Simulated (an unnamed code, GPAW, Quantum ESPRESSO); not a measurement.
## Bands by layer and vacuum level of the (100) face of NaBi (slab Na3Bi2)

How far below the vacuum do the levels of the (100) face of NaBi (slab Na3Bi2) lie, and where along the normal do they sit? Spin–orbit coupling is left out of the bands unless a step names it.

Program: unnamed code, Quantum ESPRESSO 7.5 and GPAW 26.7.0. Level of theory: DFT, LDA, plane-wave PAW, default files, scalar-relativistic, in the first sound run; inputs show where later runs differ. Results are calculated unless marked as measured.

## Step 1: The structure

Symmetry: P4/mmm, No. 123, tetragonal system. The conventional cell has a = 3.405 Å, b = 3.405 Å, c = 4.867 Å, α = 90.00°, β = 90.00°, γ = 90.00°. Nearest to Bi lie 4 Bi at 3.41 Å and 8 Na at 3.42 Å. Nearest to Na lie 4 Na at 3.41 Å and 8 Bi at 3.42 Å. Farther neighbours are not listed.

## Step 2: The crystal that the slab is cut from

The crystal itself, as given and without relaxation, is the reference for what the surface changes.

Input file input.yaml:

```yaml
crystal:
  lattice:
    - [3.40520362, 0.0, 0.0]
    - [0.0, 3.40520362, 0.0]
    - [0.0, 0.0, 4.86713862]
  atoms:
    - { symbol: Bi, position: [0.0, 0.0, 0.0] }
    - { symbol: Na, position: [0.5, 0.5, 0.5] }
kpoints:
  mp_grid: { grid: [12, 12, 8] }
scf:
  occupations: { method: fermi_dirac, width: 0.05 }
  n_extra_bands: 12
hamiltonian:
  xc: lda
  pseudopotentials: { kind: paw }
output:
  forces: true
  stress: true
  efg: { contact_densities: true }
  dos:
    projected: true
    de: 0.05
    e_range: [-30, 12]
    nscf_kmesh: { grid: [16, 16, 12] }
```

Started as:

```sh
$ dft run input.yaml --threads 4 --pin off --max-ram 12288MiB --backend cpu --events-out ev --progress --plain --runs-dir out
```

Numbers of over 12 decimals in the logs are rounded to 6 here.

Output:

```text
scf.n_extra_bands = 12 over 12 filled bands (N_el = 24.0): the run solves 24 bands
Bi: output.efg is read without spin–orbit coupling, which moves field gradients at and beside such atoms by some per cent and up to a factor of two; PAW files take it under magnetization.noncollinear and magnetization.spin_orbit
Engine: dft, x86_64-unknown-linux-gnu
Pseudopotentials: kind: paw
Pseudopotential: Bi, paw, valence charge 15, recommended cutoff 420 eV (normal), Bi.paw
Pseudopotential: Na, paw, valence charge 9, recommended cutoff 420 eV (normal), Na.paw
Functional definition: SPW92
  exchange = slater_x
  correlation = pw_c
Crystal: 2 atoms, lattice volume = 56.436 Å³
Basis set: ecut = 420 eV, 1093 PW (Γ)
Bands: 24, of which v1, the nominal top of the filled ones, is band 12 counted from 1 (11 counted from 0)
Symmetry: 16 space group operations
Space group: P4/mmm (ITA 123), of the structure as read, at distance tolerance 3.8e-5 Å
k-points: 140 of 1152
Non-local potential: Bi, projectors of the file, l = 0: 2, l = 1: 2, l = 2: 2, l = 3: 2
Non-local potential: Na, projectors of the file, l = 0: 3, l = 1: 2, l = 2: 1
PAW form: soft (Blöchl's): semilocal exchange-correlation on the pseudo side does not see the compensation charge
PAW frozen core: Bi, regenerated for the run's functional, and the local potential with it (the file was generated under x = pbe(κ = 0.804, μ = 0.219515), c = pbe(β = 0.066725))
PAW frozen core: Na, regenerated for the run's functional, and the local potential with it (the file was generated under x = pbe(κ = 0.804, μ = 0.219515), c = pbe(β = 0.066725))
PAW one-centre angular grid: Bi, 590 points (default); XC on 64 Gauss nodes
PAW one-centre angular grid: Na, 110 points (default); XC on 64 Gauss nodes
Initial density: superposition of atomic densities (neutral atoms: chi_scale 0, normalization atom), corrected by the library's trained network
Initial wavefunctions: pseudopotential atomic-orbital guess
Functional: x = slater, c = lda
SCF iter   1: F=—  HF=-13553.156077 eV  |F-HF|=—  |Δ(HF+E_count)|=         —  Δρ=6.06e-3  dr2=1.90e-2  ethr=1.77e-3  ⟨swp⟩=6.0  Hψ=15392  notcnv=0  defer=347
preconditioner: auto → Kerker (q_TF=auto, 2.366 Å⁻¹)  [metal: Δε(μ)=0.077 eV  Ē_g=14.706 eV  σ=0.050 eV  W_gap=0.35  n_scr=14 (ndim 8)  ℏωp=12.1 eV  f_vac=0.000  D(μ)=0.77/eV (n_scr^D=2)]
SCF iter   2: F=—  HF=-13553.148424 eV  |F-HF|=—  |Δ(HF+E_count)|=   7.65e-3  Δρ=2.85e-3  dr2=7.81e-3  ethr=7.93e-5  ⟨swp⟩=2.6  Hψ=5763  notcnv=0  defer=642
SCF iter   3: F=—  HF=-13553.146107 eV  |F-HF|=—  |Δ(HF+E_count)|=   2.32e-3  Δρ=8.80e-4  dr2=1.60e-3  ethr=3.25e-5  ⟨swp⟩=1.8  Hψ=2989  notcnv=0  defer=642
SCF iter   4: F=—  HF=-13553.145596 eV  |F-HF|=—  |Δ(HF+E_count)|=   5.11e-4  Δρ=3.10e-4  dr2=1.99e-4  ethr=6.67e-6  ⟨swp⟩=1.7  Hψ=2715  notcnv=0  defer=642
SCF iter   5: F=—  HF=-13553.145533 eV  |F-HF|=—  |Δ(HF+E_count)|=   6.32e-5  Δρ=1.47e-4  dr2=2.64e-5  ethr=8.30e-7  ⟨swp⟩=1.8  Hψ=2741  notcnv=0  defer=642
SCF iter   6: F=—  HF=-13553.145518 eV  |F-HF|=—  |Δ(HF+E_count)|=   1.50e-5  Δρ=3.38e-5  dr2=1.01e-6  ethr=1.10e-7  ⟨swp⟩=1.8  Hψ=2722  notcnv=0  defer=642
SCF iter   7: F=-13553.145518 eV  HF=-13553.145518 eV  |F-HF|=4.56e-8  |Δ(HF+E_count)|=   4.62e-8  Δρ=9.66e-6  dr2=8.29e-8  ethr=4.17e-10  ⟨swp⟩=10.5  Hψ=19248  notcnv=0
SCF 1 converged in 7 iterations: F = -13553.145518 eV  dr2 = 8.29e-8
  greatest PAW one-centre occupation: 0.999 electrons in one spin orbital (limit 2), on the Na atom at site 1 (counted from 0), in its partial waves of l = 0
NSCF: frozen V_eff on 315 k-points
SCF converged after 7 iterations
Free energy (F): -13553.145518 eV
Harris-Foulkes:  -13553.145518 eV  (|F-HF|=4.56e-8)
Internal energy: -13553.139805 eV  (E = F + TS)
E sigma→0 (E₀):  -13553.142661 eV
Entropy (-TS):   -0.005712 eV (-2.856 meV/atom)
Fermi energy:    7.418208 eV
--- Per-component energies (eV) ---
  E_band       = -324.708385
  E_kinetic    = 424.533126
  E_local      = -2782.854731  (includes V_loc(G=0)·N_el)
  E_nonlocal   = 679.295263
  E_hartree    = 939.010948
  E_xc         = -188.520593
  E_vxc        = -194.180591  (∫ρ·V_xc dr)
  E_paw        = -10597.644516  (= ΣΔE_a)
  E_vpaw       = -329.520946  (= ΣTr[D̂ρ^β])
  E_aug_tail   = -0.000557  (compensation charges beyond the density's cutoff)
  E_ewald      = -2027.094751
  E_core_change = 0.136005  (= ΣΔE_core)
  E_smearing   = -0.005712  (= −TS)
  E_closure    = -0.000000  (closes the sum)
  Σ components = -13553.145518   (vs F -13553.145518, Δ=0.00e0)
--- Forces (eV/Å), atoms counted from 1 ---
  atom   1  Bi    -0.00000000     0.00000000     0.00000000
  atom   2  Na     0.00000000    -0.00000000    -0.00000000
  max |Σ_I F_I| component: 9.08e-29 eV/Å
--- Stress (GPa, compression-positive) ---
       -2.280999       0.000000       0.000000
        0.000000      -2.280999       0.000000
        0.000000       0.000000      -1.416203
  P = ⅓ Tr σ = -1.9927 GPa (-19.927 kbar)
--- PAW observables at the nuclei: V_zz in 10²¹ V/m², potentials from the cell's mean, atoms counted from 1 ---
  atom   1  Bi V_zz =   -69.998242   η = 0.0000   by run symmetry: allowed
            electrostatic potential = -17827.494733 V   contact ρ = 17837430.429504 e/Å³
  atom   2  Na V_zz =    -0.272851   η = 0.0000   by run symmetry: allowed
            electrostatic potential = -979.548386 V   contact ρ = 5837.472035 e/Å³
--- Band table (eV; the first three rows and the last of 140) ---
  k-point 0: bands = [... 8 lower, -14.8713, -4.5348, 5.4699, 7.8638, 10.3538, 10.3538, 13.7037, 14.2681, ... 8 higher]
  k-point 1: bands = [... 8 lower, -14.8712, -4.5095, 4.9009, 8.6918, 10.3774, 10.3774, 13.7623, 14.3486, ... 8 higher]
  k-point 2: bands = [... 8 lower, -14.8711, -4.4467, 4.0593, 10.3085, 10.4362, 10.4362, 13.9158, 14.5903, ... 8 higher]
  k-point 139: bands = [... 8 lower, -14.8106, -1.3855, 5.1051, 5.1051, 7.2852, 10.5328, 11.0118, 11.0118, ... 8 higher]
```

Elapsed: 6.4 s, on 4 threads of Intel Xeon Platinum 8375C at 2.90GHz (Ice Lake), shared host; peak memory 0.55 GiB; 18 s of CPU time.

This step gave:

```yaml
free_energy: -13553.1455 eV
energy_at_zero_smearing: -13553.1427 eV
smearing_term_ts: 0.005712 eV
fermi_energy: 7.418 eV
symmetry_operations: 16
pressure: -1.993 GPa
zero_of_energy: Fermi level
share_of_occupied_states_in_no_projected_shell: 0.0027 of the occupied states in the window
dos_at_the_fermi_level: 0.7391 states/eV/cell
```

Simulated valence spectra by photon energy, shown to 13 eV, since a deeper line would dwarf them at some energies; the 100 % can be that line's tail at the edge; this run's widths, added to any smearing of the DOS itself: Gaussian 0.2 eV, Lorentzian 0.2 eV. The intensity by binding energy, zero at the Fermi level; values in % of the maximum within 13 eV:

```csv
binding energy (eV),21.2 eV,60 eV,100 eV,1486.7 eV,9251.7 eV
-1.0,2.20,5.33,4.04,2.17,1.57
-0.5,4.82,7.95,6.61,4.15,3.23
0.0,36.6,38.1,36.9,28.0,23.4
0.5,78.6,77.9,76.7,59.0,49.6
1.0,89.7,88.8,87.6,67.3,56.5
1.5,95.2,94.5,93.7,71.7,60.0
2.0,99.7,99.4,99.3,75.6,63.1
2.5,94.3,94.9,94.9,71.8,59.6
3.0,78.0,80.1,80.0,59.5,49.1
3.5,60.5,62.9,62.5,45.9,37.7
4.0,29.7,33.4,32.2,22.8,18.5
4.5,4.42,9.73,7.60,4.26,3.11
5.0,2.02,7.77,5.43,2.55,1.68
5.5,1.30,7.43,4.94,2.11,1.29
6.0,0.960,7.49,4.85,1.97,1.15
6.5,0.783,7.74,4.95,1.97,1.14
7.0,0.702,8.13,5.18,2.1,1.24
7.5,0.709,8.65,5.57,2.39,1.49
8.0,0.860,9.37,6.25,3.03,2.08
8.5,1.65,10.8,8.21,5.37,4.41
9.0,9.96,20.0,25.0,28.2,27.7
9.5,17.3,28.3,38.8,45.9,45.5
10.0,28.1,41.5,60.2,73.6,73.4
10.5,33.9,50.0,73.7,90.0,89.6
11.0,21.3,40.8,56.0,64.0,62.8
11.5,-,36.2,46.9,50.8,49.2
12.0,-,20.7,17.1,12.6,10.7
12.5,-,18.8,11.7,5.12,3.16
```

Maxima picked by a test of local sharpness, so broad peaks and shoulders can be missing; peaks within 0.45 eV of a curve's cut are left out. Valence peaks, by row:

```csv
photon energy (eV),binding energy (eV),height (% of the maximum within 13 eV),main shell,its share (%)
21.2,10.3,37.49,Bi 6s,85.05
21.2,2.2,100,Bi 6p,97.96
60,24.35,23086,Na 2p,98.36
60,22.3,91805,Bi 5d,99.91
60,10.35,53.57,Bi 6s,59.63
60,2.25,100,Bi 6p,87.74
60,1.95,99.46,Bi 6p,88.11
100,24.35,41631,Na 2p,99.67
100,22.3,32853,Bi 5d,99.56
100,10.35,80.44,Bi 6s,81.82
100,2.25,100,Bi 6p,88.04
1487,24.35,1270,Na 2p,94.84
1487,22.3,15706,Bi 5d,99.97
1487,10.3,100,Bi 6s,93.25
1487,2.2,76.03,Bi 6p,91.29
9252,24.35,58.8,Na 2p,65.12
9252,22.3,4762,Bi 5d,99.98
9252,10.3,100,Bi 6s,95.92
9252,2.2,63.38,Bi 6p,92.6
```

Recipe: projected DOS times atomic cross section and asymmetry factor (unpolarised light, 45° from the beam), occupied states only, Fermi edge at 20 K, a Lorentzian width of 0.2 eV growing by 0 eV per eV of binding energy, and a resolution of 0.2 eV. Curves are cut 10 eV under the photon energy, above any shell that the free atom's threshold puts out of reach, or at the lower edge of the window: 11.2 eV at 21.2 eV, 25.9 eV at 60 eV, 25.9 eV at 100 eV, 25.9 eV at 1486.7 eV and 25.9 eV at 9251.7 eV. Matrix elements of the solid and inelastic losses aren't modelled, nor non-dipole terms, which matter above 3 keV.

How the area divides among the shells (%):

```csv
shell,21.2 eV,60 eV,100 eV,1486.7 eV,9251.7 eV
Bi 6s,13.2,0.1,0.4,2.1,6.8
Bi 6p,86.2,0.6,0.9,2.8,7.4
Bi 5d,0.0,81.2,46.0,88.9,85.1
Na 2p,0.0,18.1,52.7,6.2,0.6
```

At the Fermi level the DOS is 0.74 states/eV a cell, and on the broadened curves Bi 6p holds 90 % of the total there.

## Step 3: Relaxing the atoms

System of this step: Na3Bi2. The cell holds 5 atoms: 3 Na and 2 Bi. Its edges and angles: a = 3.405 Å, b = 4.867 Å, c = 22.810 Å, α = 90.0°, β = 90.0°, γ = 90.0°. It derives from NaBi. How the cell was made: not stoichiometric; both faces alike. Regions: L1, 1 atom (1 Na); L2, 1 atom (1 Bi); L3, 1 atom (1 Na); rest, 2 atoms (1 Bi and 1 Na). Vacuum lies along c.

The cut or typed positions aren't at rest, and spectra shift with geometry, so the relaxation comes first. 1 atoms are held to stand for the bulk.

Input file input.yaml:

```yaml
crystal:
  lattice:
    - [3.40520362, 0.0, 0.0]
    - [0.0, 4.86713862, 0.0]
    - [0.0, 0.0, 22.81040724]
  atoms:
    - { symbol: Na, position: [0.5, 0.5, 0.649282895] }
    - { symbol: Bi, position: [1.0, 1.0, 0.574641447] }
    - { symbol: Na, position: [0.5, 0.5, 0.5] }
    - { symbol: Bi, position: [1.0, 1.0, 0.425358553] }
    - { symbol: Na, position: [0.5, 0.5, 0.350717105] }
kpoints:
  mp_grid: { grid: [10, 6, 1] }
scf:
  occupations: { method: fermi_dirac, width: 0.05 }
  n_extra_bands: 8
hamiltonian:
  xc: lda
  pseudopotentials: { kind: paw }
output:
  forces: true
  write_potential: true
  volumetric_format: []
relax:
  f_tol: 0.03
  max_steps: 45
  constraints: [{ sites: [2] }]
```

Output:

```text
[...]
Crystal: 5 atoms, lattice volume = 378.051 Å³
Basis set: ecut = 420 eV, 7363 PW (Γ)
Bands: 37, of which v1, the nominal top of the filled ones, is band 29 counted from 1 (28 counted from 0)
Symmetry: 8 space group operations
[...]
k-points: 24 of 60
[...]
SCF iter   1: F=—  HF=-28572.433758 eV  |F-HF|=—  |Δ(HF+E_count)|=         —  Δρ=3.70e-3  dr2=1.11e-1  ethr=1.77e-3  ⟨swp⟩=8.9  Hψ=4230  notcnv=0  defer=4
[...]
SCF iter   6: F=-28572.410115 eV  HF=-28572.410116 eV  |F-HF|=2.99e-7  |Δ(HF+E_count)|=   1.02e-6  Δρ=8.76e-6  dr2=6.53e-7  ethr=1.44e-8  ⟨swp⟩=9.4  Hψ=6685  notcnv=0
SCF 1 converged in 6 iterations: F = -28572.410115 eV  dr2 = 6.53e-7
[...]
relax step   1: F+E_penalty+E_count = -28572.41011524 eV  Δ(F+E_penalty+E_count) = +0.000e0 eV  max|allowed force component| = 3.538e-1 eV/Å  Δτ_max = 0.0000 Å  (6 SCF iters, dr2 threshold 2.25e-5 eV, accepted)
[...]
iter 1 solved again at ethr=4.84e-5 eV; its pass at ethr=3.10e-3 eV (dr2=2.76e-2 eV) is discarded
[...]
SCF iter   5: F=-28572.493842 eV  HF=-28572.493842 eV  |F-HF|=8.10e-8  |Δ(HF+E_count)|=   7.73e-6  Δρ=5.68e-6  dr2=2.71e-7  ethr=1.37e-8  ⟨swp⟩=11.0  Hψ=7564  notcnv=0
SCF 2 converged in 5 iterations: F = -28572.493842 eV  dr2 = 2.71e-7
relax step   2: F+E_penalty+E_count = -28572.49384219 eV  Δ(F+E_penalty+E_count) = -8.373e-2 eV  max|allowed force component| = 2.106e-1 eV/Å  Δτ_max = 0.1557 Å  (5 SCF iters, dr2 threshold 7.82e-6 eV, accepted)
SCF iter   1: F=—  HF=-28572.531923 eV  |F-HF|=—  |Δ(HF+E_count)|=         —  Δρ=1.51e-3  dr2=2.90e-2  ethr=6.14e-4  ⟨swp⟩=6.3  Hψ=3034  notcnv=0  defer=35
[...]
SCF iter   5: F=-28572.530160 eV  HF=-28572.530161 eV  |F-HF|=2.13e-7  |Δ(HF+E_count)|=   1.66e-5  Δρ=1.17e-5  dr2=8.51e-7  ethr=4.86e-9  ⟨swp⟩=9.5  Hψ=6908  notcnv=0
SCF 3 converged in 5 iterations: F = -28572.530160 eV  dr2 = 8.51e-7
relax step   3: F+E_penalty+E_count = -28572.53016039 eV  Δ(F+E_penalty+E_count) = -3.632e-2 eV  max|allowed force component| = 3.761e-2 eV/Å  Δτ_max = 0.1946 Å  (5 SCF iters, dr2 threshold 2.77e-6 eV, accepted)
SCF iter   1: F=—  HF=-28572.530951 eV  |F-HF|=—  |Δ(HF+E_count)|=         —  Δρ=1.70e-4  dr2=5.12e-4  ethr=4.13e-6  ⟨swp⟩=3.3  Hψ=2352  notcnv=0  defer=51
[...]
SCF iter   5: F=-28572.530934 eV  HF=-28572.530934 eV  |F-HF|=1.19e-9  |Δ(HF+E_count)|=   2.81e-8  Δρ=9.93e-7  dr2=6.31e-9  ethr=1.75e-10  ⟨swp⟩=9.2  Hψ=5655  notcnv=0
SCF 4 converged in 5 iterations: F = -28572.530934 eV  dr2 = 6.31e-9
relax step   4: F+E_penalty+E_count = -28572.53093387 eV  Δ(F+E_penalty+E_count) = -7.735e-4 eV  max|allowed force component| = 4.749e-3 eV/Å  Δτ_max = 0.0145 Å  (5 SCF iters, accepted)
NSCF: frozen V_eff on 24 k-points
the band table was solved once a step of the walk had ended and its energy, with any forces and stress, was formed, with the checks that follow a solve (4898 applications of the Hamiltonian). They found nothing against the state; the energy, forces and stress were not computed again (output.eigenvalues in the input reference)
WARN: The output density's exchange-correlation potential varies sharply where the density is thin. Do not read a vacuum level from v_tot or v_xc, or from such a field of the output density. On a cell that repeats whose density bears no net charge and no dipole along the vacuum's axis use v_es (v_loc + v_h of the components); under efield.dipole_correction with no amplitude use v_es + v_field, which holds any externa [...]
SCF converged after 5 iterations
Free energy (F): -28572.530934 eV
[...]
Internal energy: -28572.510608 eV  (E = F + TS)
E sigma→0 (E₀):  -28572.520771 eV
Entropy (-TS):   -0.020326 eV (-4.065 meV/atom)
Fermi energy:    0.809088 eV
[...]
--- Forces (eV/Å), atoms counted from 1 ---
  atom   1  Na     0.00000000     0.00000000    -0.00259287
  atom   2  Bi     0.00000000     0.00000000    -0.00474875
  atom   3  Na     0.00000000     0.00000000     0.00000000
  atom   4  Bi     0.00000000     0.00000000     0.00474875
  atom   5  Na     0.00000000     0.00000000     0.00259287
  max |Σ_I F_I| component: 0.00e0 eV/Å
--- Band table (eV; the first three rows and the last of 24) ---
  k-point 0: bands = [... 25 lower, -0.9800, -0.4025, -0.0749, 0.8967, 2.0139, 2.3995, 2.8654, 3.4177, ... 4 higher]
  k-point 1: bands = [... 25 lower, -1.8705, -0.9885, -0.0377, 1.4532, 2.5282, 2.8512, 3.5049, 3.7642, ... 4 higher]
  k-point 2: bands = [... 25 lower, -2.2457, -1.8484, 0.3183, 1.6007, 2.4541, 3.1426, 3.9236, 4.1178, ... 4 higher]
  k-point 23: bands = [... 25 lower, -1.9555, -1.0986, -0.4099, -0.1559, 2.2496, 2.6613, 3.2542, 4.0530, ... 4 higher]
--- Relaxed structure (4 steps of the walk, 4 accepted, 0 SCFs on fresh bases) ---
  F+E_penalty+E_count = -28572.53093387 eV   max|allowed force component| = 4.749e-3 eV/Å
  atoms:
    - { symbol: Na, position: [0.5, 0.5, 0.634560] }
    - { symbol: Bi, position: [1.0, 1.0, 0.572181] }
    - { symbol: Na, position: [0.5, 0.5, 0.500000] }
    - { symbol: Bi, position: [1.0, 1.0, 0.427819] }
    - { symbol: Na, position: [0.5, 0.5, 0.365440] }
```

Wall time 12 s (4 threads); peak memory 0.84 GiB; 43 s of CPU time.

Step by step:

```csv
step,energy less that of the first step (eV),largest force component (eV/Å)
1,0.0000,0.3538
2,-0.0837,0.2106
3,-0.1200,0.0376
4,-0.1208,0.0047
```

The run keeps the 8 symmetry operations that it works with, so distortions that break them were not tested.

The atoms that moved most (Å):

```csv
atom,dx,dy,dz,length
Na1,0.000,0.000,-0.336,0.336
Na5,0.000,0.000,0.336,0.336
Bi2,0.000,0.000,-0.056,0.056
Bi4,0.000,0.000,0.056,0.056
```

The relaxed structure:

```cif
data_structure
_symmetry_space_group_name_H-M 'P 1'
_symmetry_Int_Tables_number 1
_cell_length_a 3.4052
_cell_length_b 4.8671
_cell_length_c 22.8104
_cell_angle_alpha 90.000
_cell_angle_beta 90.000
_cell_angle_gamma 90.000
_cell_volume 378.05
loop_
_atom_site_label
_atom_site_type_symbol
_atom_site_fract_x
_atom_site_fract_y
_atom_site_fract_z
_atom_site_occupancy
Na1 Na 0.50000 0.50000 0.63456 1
Bi2 Bi 0.00000 0.00000 0.57218 1
Na3 Na 0.50000 0.50000 0.50000 1
Bi4 Bi 0.00000 0.00000 0.42782 1
Na5 Na 0.50000 0.50000 0.36544 1
```

This step gave:

* free energy: -28572.5309 eV
* energy at zero smearing: -28572.5208 eV
* smearing term TS: 0.02033 eV
* Fermi energy: 0.8091 eV
* symmetry operations: 8
* work function, upper face: 2.661 eV
* work function, lower face: 2.661 eV

The relaxation ends 24 meV an atom lower, with a largest force component of 0.0047 eV/Å on the free atoms.

(Part 1 of 6 ends here.)

[Logs are printed without paths, hosts, clocks, repeated set-up lines and the standing remarks that a program may print on its own settings, such as how far it seeks lower states.]

[Hosts, paths, dates, database ids (printed as entryN), source tags and the programs' standing remarks are cut or masked in the printed files.]

[Maps of the electrostatic potential energy from the unnamed code leave out the sawtooth potential of an applied field or a dipole correction, so their vacuum need not be flat; work functions include it.]
